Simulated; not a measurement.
# Al2O3 (R-3c): Ti_Al, q = 0, part 2 of 2

Wanted: the geometry of Ti_Al at charge 0 in Al2O3 (R-3c), and the states that it brings. We take a cell of 80 host atoms with 1 Al taken out and 1 Ti put in.

Plane-wave PAW DFT, PBEsol; relaxation and single points of a defect supercell.

So far: Set-up; Relaxing the atoms, PBEsol.

**3. Levels and charges at this geometry**

Level of this step: plane-wave PAW DFT, PBEsol; single point of a neutral defect supercell on the structure relaxed with PBEsol; PAW set soft_1.

Defect states can disperse in a cell of this size, so the energy is taken again at a 2×2×2 shifted mesh, on the relaxed structure. This run also reports how far each state near the gap is spread, and the spin density at the nuclei.

The sampling is now a 2×2×2 shifted mesh.

The input, q0_M1.point/input.yaml:

```yaml
crystal:
  checkpoint: "../q0_M1.relax.run"
  host: checkpoint
basis:
  ecutwfc: 420
  xc_grid: 2
hamiltonian:
  xc: pbesol
  pseudopotentials: { kind: paw, paw: { folder: soft_1 }, xc_functional: pbe }
kpoints:
  mp_grid: { grid: [2, 2, 2], shift: [0.5, 0.5, 0.5] }
magnetization:
  spin_polarized: true
  initial_magnetization: 1
  spin_locking: { lock_magnetization: hard }
scf:
  occupations: { method: fermi_dirac, width: 0.01 }
  max_iter: 80
output:
  forces: true
  eigenvalues: true
  charged_corrections:
    epsilon: [3.29, 3.29, 3.26]
    static_epsilon: [9.66, 9.66, 11.75]
    defect_position: [0.426023, 0.426023, 0.426023]
  eigenstates: { localisation: true }
  populations: true
  efg: {}
checkpoint:
  read: "../q0_M1.relax.run"
  write: "../q0_M1.point.run"
  compress: false
  write_wavefunctions: false
  write_every: 100000
```

Launch:

```sh
$ dft run input.yaml --threads 4 --pin off --max-ram 7536MiB --backend cpu --events-out ev --progress --plain --runs-dir out
```

Numbers of over 12 decimals in the logs are rounded to 6 here.

Log:

```text
[...]
crystal.checkpoint: the structure is that of <dir>, a `relax` run, at its step 15: its result, under pbesol at a charge of 0 e; 80 atoms read, 0 with a starting moment; crystal.structure_sha256 for this input is
[...]
Crystal: 80 atoms, lattice volume = 684.717 Å³
Basis set: ecut = 420 eV, 13355 PW (Γ), exchange–correlation on 144×144×144 points (8 copies of the dense FFT grid, shifted against one another)
Bands: 277, of which v1, the nominal top of the filled ones, is band 197 counted from 1 (196 counted from 0)
Symmetry: 1 space group operations
[...]
k-points: 4 of 8 (time reversal used)
[...]
Stability of the state it starts from, as read at its close in the collinear treatment: not read negative (Ritz values of 1 − χ₀K, real part plus size of imaginary part, from 0.30 to 1.1, by its mixing steps under no symmetry); [...]
Starting moments: Σ|m| = 1 μB on 80 of 80 sites; this step starts from the density that it was given
[...]
iter 1 solved again at ethr=1.93e-7 eV; its pass at ethr=3.10e-3 eV (dr2=7.59e-4 eV) is discarded
[...]
SCF iter   9: F=-45778.972856 eV  HF=-45778.972856 eV  |F-HF|=1.31e-10  |Δ(HF+E_count)|=  6.26e-10  Δρ=3.94e-7 (↑3.94e-7 ↓2.15e-7)  dr2=1.56e-9  dr2_m=1.77e-10  M=1.000 μB ∫|m|=1.097 μB  ethr=3.93e-12  ⟨swp⟩=3.0  Hψ=4813  notcnv=0
SCF 1 converged in 9 iterations: F = -45778.972856 eV  dr2 = 1.56e-9
[...]
SCF converged after 9 iterations
[...]
Magnetization: 1.0000 μB (197.0000 up, 196.0000 down)
Absolute magnetization: 1.0922 μB (∫|ρ↑−ρ↓|, with the PAW one-centre terms)
[...]
Per-site moments (μB) at R_I (Å): [(0.000181097, 0.764281), (0.629980, 0.786339), (3.415582471050401e-5, 0.767077), [... 77 left out ...]
Free energy (F): -45778.972856 eV
[...]
Internal energy: -45778.972827 eV  (E = F + TS)
E sigma→0 (E₀):  -45778.972841 eV
Entropy (-TS):   -0.000029 eV (-0.000 meV/atom)
Fermi energy:    12.100703 (↑ 12.100703, ↓ 10.148062) eV
[...]
--- Forces (eV/Å), atoms counted from 1 ---
  atom   1  Al    -0.00055293    -0.00179050     0.00114549
  atom   2  Ti    -0.00856675    -0.01035177    -0.01365746
  [... 15 atoms left out ...]
  atom  18  O     -0.00113218     0.01228889    -0.00065407
  [... 1 atom left out ...]
  atom  20  O     -0.00996019     0.00801405     0.00543175
  [... 4 atoms left out ...]
  atom  25  O      0.00763685     0.00017746     0.00116699
  atom  26  O      0.00858441     0.00351450     0.00424751
  [... 6 atoms left out ...]
  atom  33  Al     0.00080504     0.00460751     0.00616651
  [... 13 atoms left out ...]
  atom  47  O     -0.00301428    -0.00969216     0.00472052
  [... 1 atom left out ...]
  atom  49  O      0.00329061    -0.00377424     0.00867511
  [... 13 atoms left out ...]
  atom  63  Al     0.00003891    -0.00161609     0.00499452
  [... 17 atoms left out ...]
  max |Σ_I F_I| component: 6.08e-6 eV/Å
--- PAW observables at the nuclei: V_zz in 10²¹ V/m², potentials from the cell's mean, atoms counted from 1 ---
  atom   1  Al V_zz =    +0.735537   η = 0.0937   by run symmetry: allowed
            electrostatic potential = -1231.579340 V   contact ρ = 10081.748370 e/Å³   contact ρ_s (e/Å³): all electrons -0.002129, valence -0.001789
  atom   2  Ti V_zz =    +7.845540   η = 0.1725   by run symmetry: allowed
[...]
atom  18  O  V_zz =    -4.191863   η = 0.5844   by run symmetry: allowed
[...]
atom  20  O  V_zz =    -3.682831   η = 0.9706   by run symmetry: allowed
[...]
atom  25  O  V_zz =    -4.102038   η = 0.4254   by run symmetry: allowed
[...]
atom  26  O  V_zz =    -2.986317   η = 0.4099   by run symmetry: allowed
[...]
atom  33  Al V_zz =    +0.395405   η = 0.9152   by run symmetry: allowed
[...]
atom  47  O  V_zz =    -3.989893   η = 0.4351   by run symmetry: allowed
[...]
atom  49  O  V_zz =    -3.395512   η = 0.8455   by run symmetry: allowed
[...]
atom  63  Al V_zz =    +0.424462   η = 0.7897   by run symmetry: allowed
[...]
--- Band table (eV; the first three rows and the last of 8) ---
[...]
[... further k-points left out ...]
--- Löwdin populations: 80 sites ---
  site symbol       q [e]    m [muB]
     0     Al      1.7702     0.0018
     1     Ti     10.7027     0.9499
  [... 15 atoms left out ...]
    17      O      6.7599     0.0063
  [... 1 atom left out ...]
    19      O      6.7539     0.0109
  [... 4 atoms left out ...]
    24      O      6.7557    -0.0074
    25      O      6.7474     0.0102
  [... 6 atoms left out ...]
    32     Al      1.7657     0.0006
  [... 13 atoms left out ...]
    46      O      6.7536     0.0025
  [... 1 atom left out ...]
    48      O      6.7255    -0.0110
  [... 13 atoms left out ...]
    62     Al      1.7677     0.0030
  [... 17 atoms left out ...]
  spilling = 0.007694 (of n_electrons = 393.000000)
```

Elapsed: 96 s, on 4 threads of AMD EPYC 7R13 (Zen 3), shared host; peak memory 4.2 GiB; 6.1 min of CPU time.

In the SCF lines HF is the Harris–Foulkes energy and dr2 the Hartree energy of the density residual, in eV; the loop may stop once dr2 is under the threshold and the program's other checks hold. Hψ counts applications of the Hamiltonian.

Under PBEsol at a 2×2×2 shifted mesh the largest force component on this structure is 0.01 eV/Å.

States next to the filling edge at the first k-point, on the run's own zero (eigenstates.tsv). The participation number counts the atoms that a state is spread over, of 80; bands count from 0.

```csv
spin,band,energy (eV),occupation,participation,largest share on,share
down,190,7.401,1.00,37.0,O35,0.06
down,191,7.424,1.00,43.4,O67,0.04
down,192,7.467,1.00,34.8,O47,0.07
down,193,7.503,1.00,35.3,O18,0.08
down,194,7.627,1.00,48.0,O18,0.04
down,195,7.648,1.00,41.0,O26,0.05
down,196,12.658,0.00,1.7,Ti2,0.76
down,197,12.733,0.00,1.7,Ti2,0.76
down,198,13.605,0.00,1.8,Ti2,0.75
down,199,14.076,0.00,79.2,O16,0.01
down,200,15.047,0.00,2.1,Ti2,0.68
up,191,7.421,1.00,43.6,O67,0.04
up,192,7.464,1.00,34.5,O25,0.07
up,193,7.497,1.00,36.7,O18,0.07
up,194,7.625,1.00,48.3,O76,0.03
up,195,7.644,1.00,42.5,O26,0.05
up,196,12.010,1.00,1.7,Ti2,0.77
up,197,12.187,0.00,1.7,Ti2,0.77
up,198,12.277,0.00,1.7,Ti2,0.76
up,199,14.066,0.00,79.3,O16,0.01
up,200,14.612,0.00,2.1,Ti2,0.68
up,201,14.962,0.00,2.0,Ti2,0.70
```

Under PBEsol at the first k-point of a 2×2×2 shifted mesh, the highest filled state is spin up, spread over 2 of 80 atoms, and the lowest empty one, 0.18 eV above it, is spin up, spread over 2 of 80 atoms.

Valence electrons by atom (Löwdin), nearest atoms first, with the excess over far atoms of the same element, which can also hold differences between inequivalent host sites (the log counts sites from 0):

```csv
atom,distance from the centre (Å),electrons,excess
Ti2,0.05,10.703,-
O49,1.95,6.725,-0.049
O20,1.97,6.754,-0.020
O26,1.98,6.747,-0.027
O25,2.01,6.756,-0.018
O47,2.05,6.754,-0.021
O18,2.06,6.760,-0.014
Al1,2.67,1.770,0.025
```

The largest moments in the atoms' spheres: Ti2 0.63, O20 0.01, O26 0.01, O49 -0.01, O25 -0.01, O18 0.01 μB.

Contact couplings A = (2/3) μ0 ge μB gN μN ρs / (2S h), for each element's most abundant magnetic isotope:

```csv
atom,isotope,distance from the centre (Å),contact spin density (e/Å³),A (MHz)
Ti2,47Ti,0.05,-0.724,27.1
Al34,27Al,3.52,0.119,20.5
Al21,27Al,3.25,0.111,19.2
Al14,27Al,3.53,0.0789,13.6
Al63,27Al,2.82,0.0763,13.2
Al11,27Al,3.25,0.0259,4.5
O20,17O,1.97,-0.0411,3.7
O26,17O,1.98,-0.0384,3.4
O49,17O,1.95,-0.0359,3.2
O6,17O,3.88,0.0338,-3.0
```

**4. Summary of results**

| Property | Result |
| --- | --- |
| charge | 0 |
| total moment | 1.00 μB, locked in the input |
| energy gained in the first finished relaxation of this state as set up | 2.32 eV, from the randomly displaced start |
| largest displacement from the ideal sites | 0.13 Å |
| neighbours of Ti2 | O 1.91, O 1.97, O 1.99, O 2.06, O 2.06, O 2.08 Å |
| move of Ti2 off its site | 0.05 Å |
| highest filled state at the first k-point | spin up, spread over 2 of 80 atoms |
| lowest empty state at the first k-point | 0.18 eV above it, spin up, spread over 2 of 80 atoms |
| largest moment in an atom's sphere | 0.63 μB on Ti2 |
| largest contact hyperfine coupling | 27 MHz (47Ti, Ti2) |

What this shows: At charge 0 the cell relaxes by 2.32 eV from its start (a figure that depends in part on that start) in its first finished relaxation; after the last one (PBEsol) atoms stand up to 0.13 Å from the ideal sites; at the first k-point the highest filled state is spread over 2 of 80 atoms and the lowest empty one lies 0.18 eV above it. place-levels (PBEsol) holds charge 0 at 1 μB, and puts (+1/0) at 3.59 eV and (0/−1) at 5.37 eV above the valence top, with a gap of 6.04 eV. The energy fell by 2.323 eV from the randomly displaced start; against the sites as typed, O26 ends farthest off, by 0.13 Å, once the mean shift is taken out. Limits: PBEsol makes the gap too small and tends to spread out bound carriers.

[Logs are printed without paths, hosts, clocks, repeated set-up lines and the standing remarks that a program may print on its own settings, such as how far it seeks lower states.]

[Hosts, paths, dates, database ids (printed as entryN), source tags and the programs' standing remarks are cut or masked in the printed files.]

[A defect's name tells the site on which it was built; relaxed atoms can leave that site.]

[For some hosts the program warned that the k-mesh of the response run may be too coarse for force constants and the static dielectric constant; such warnings are not shown here.]
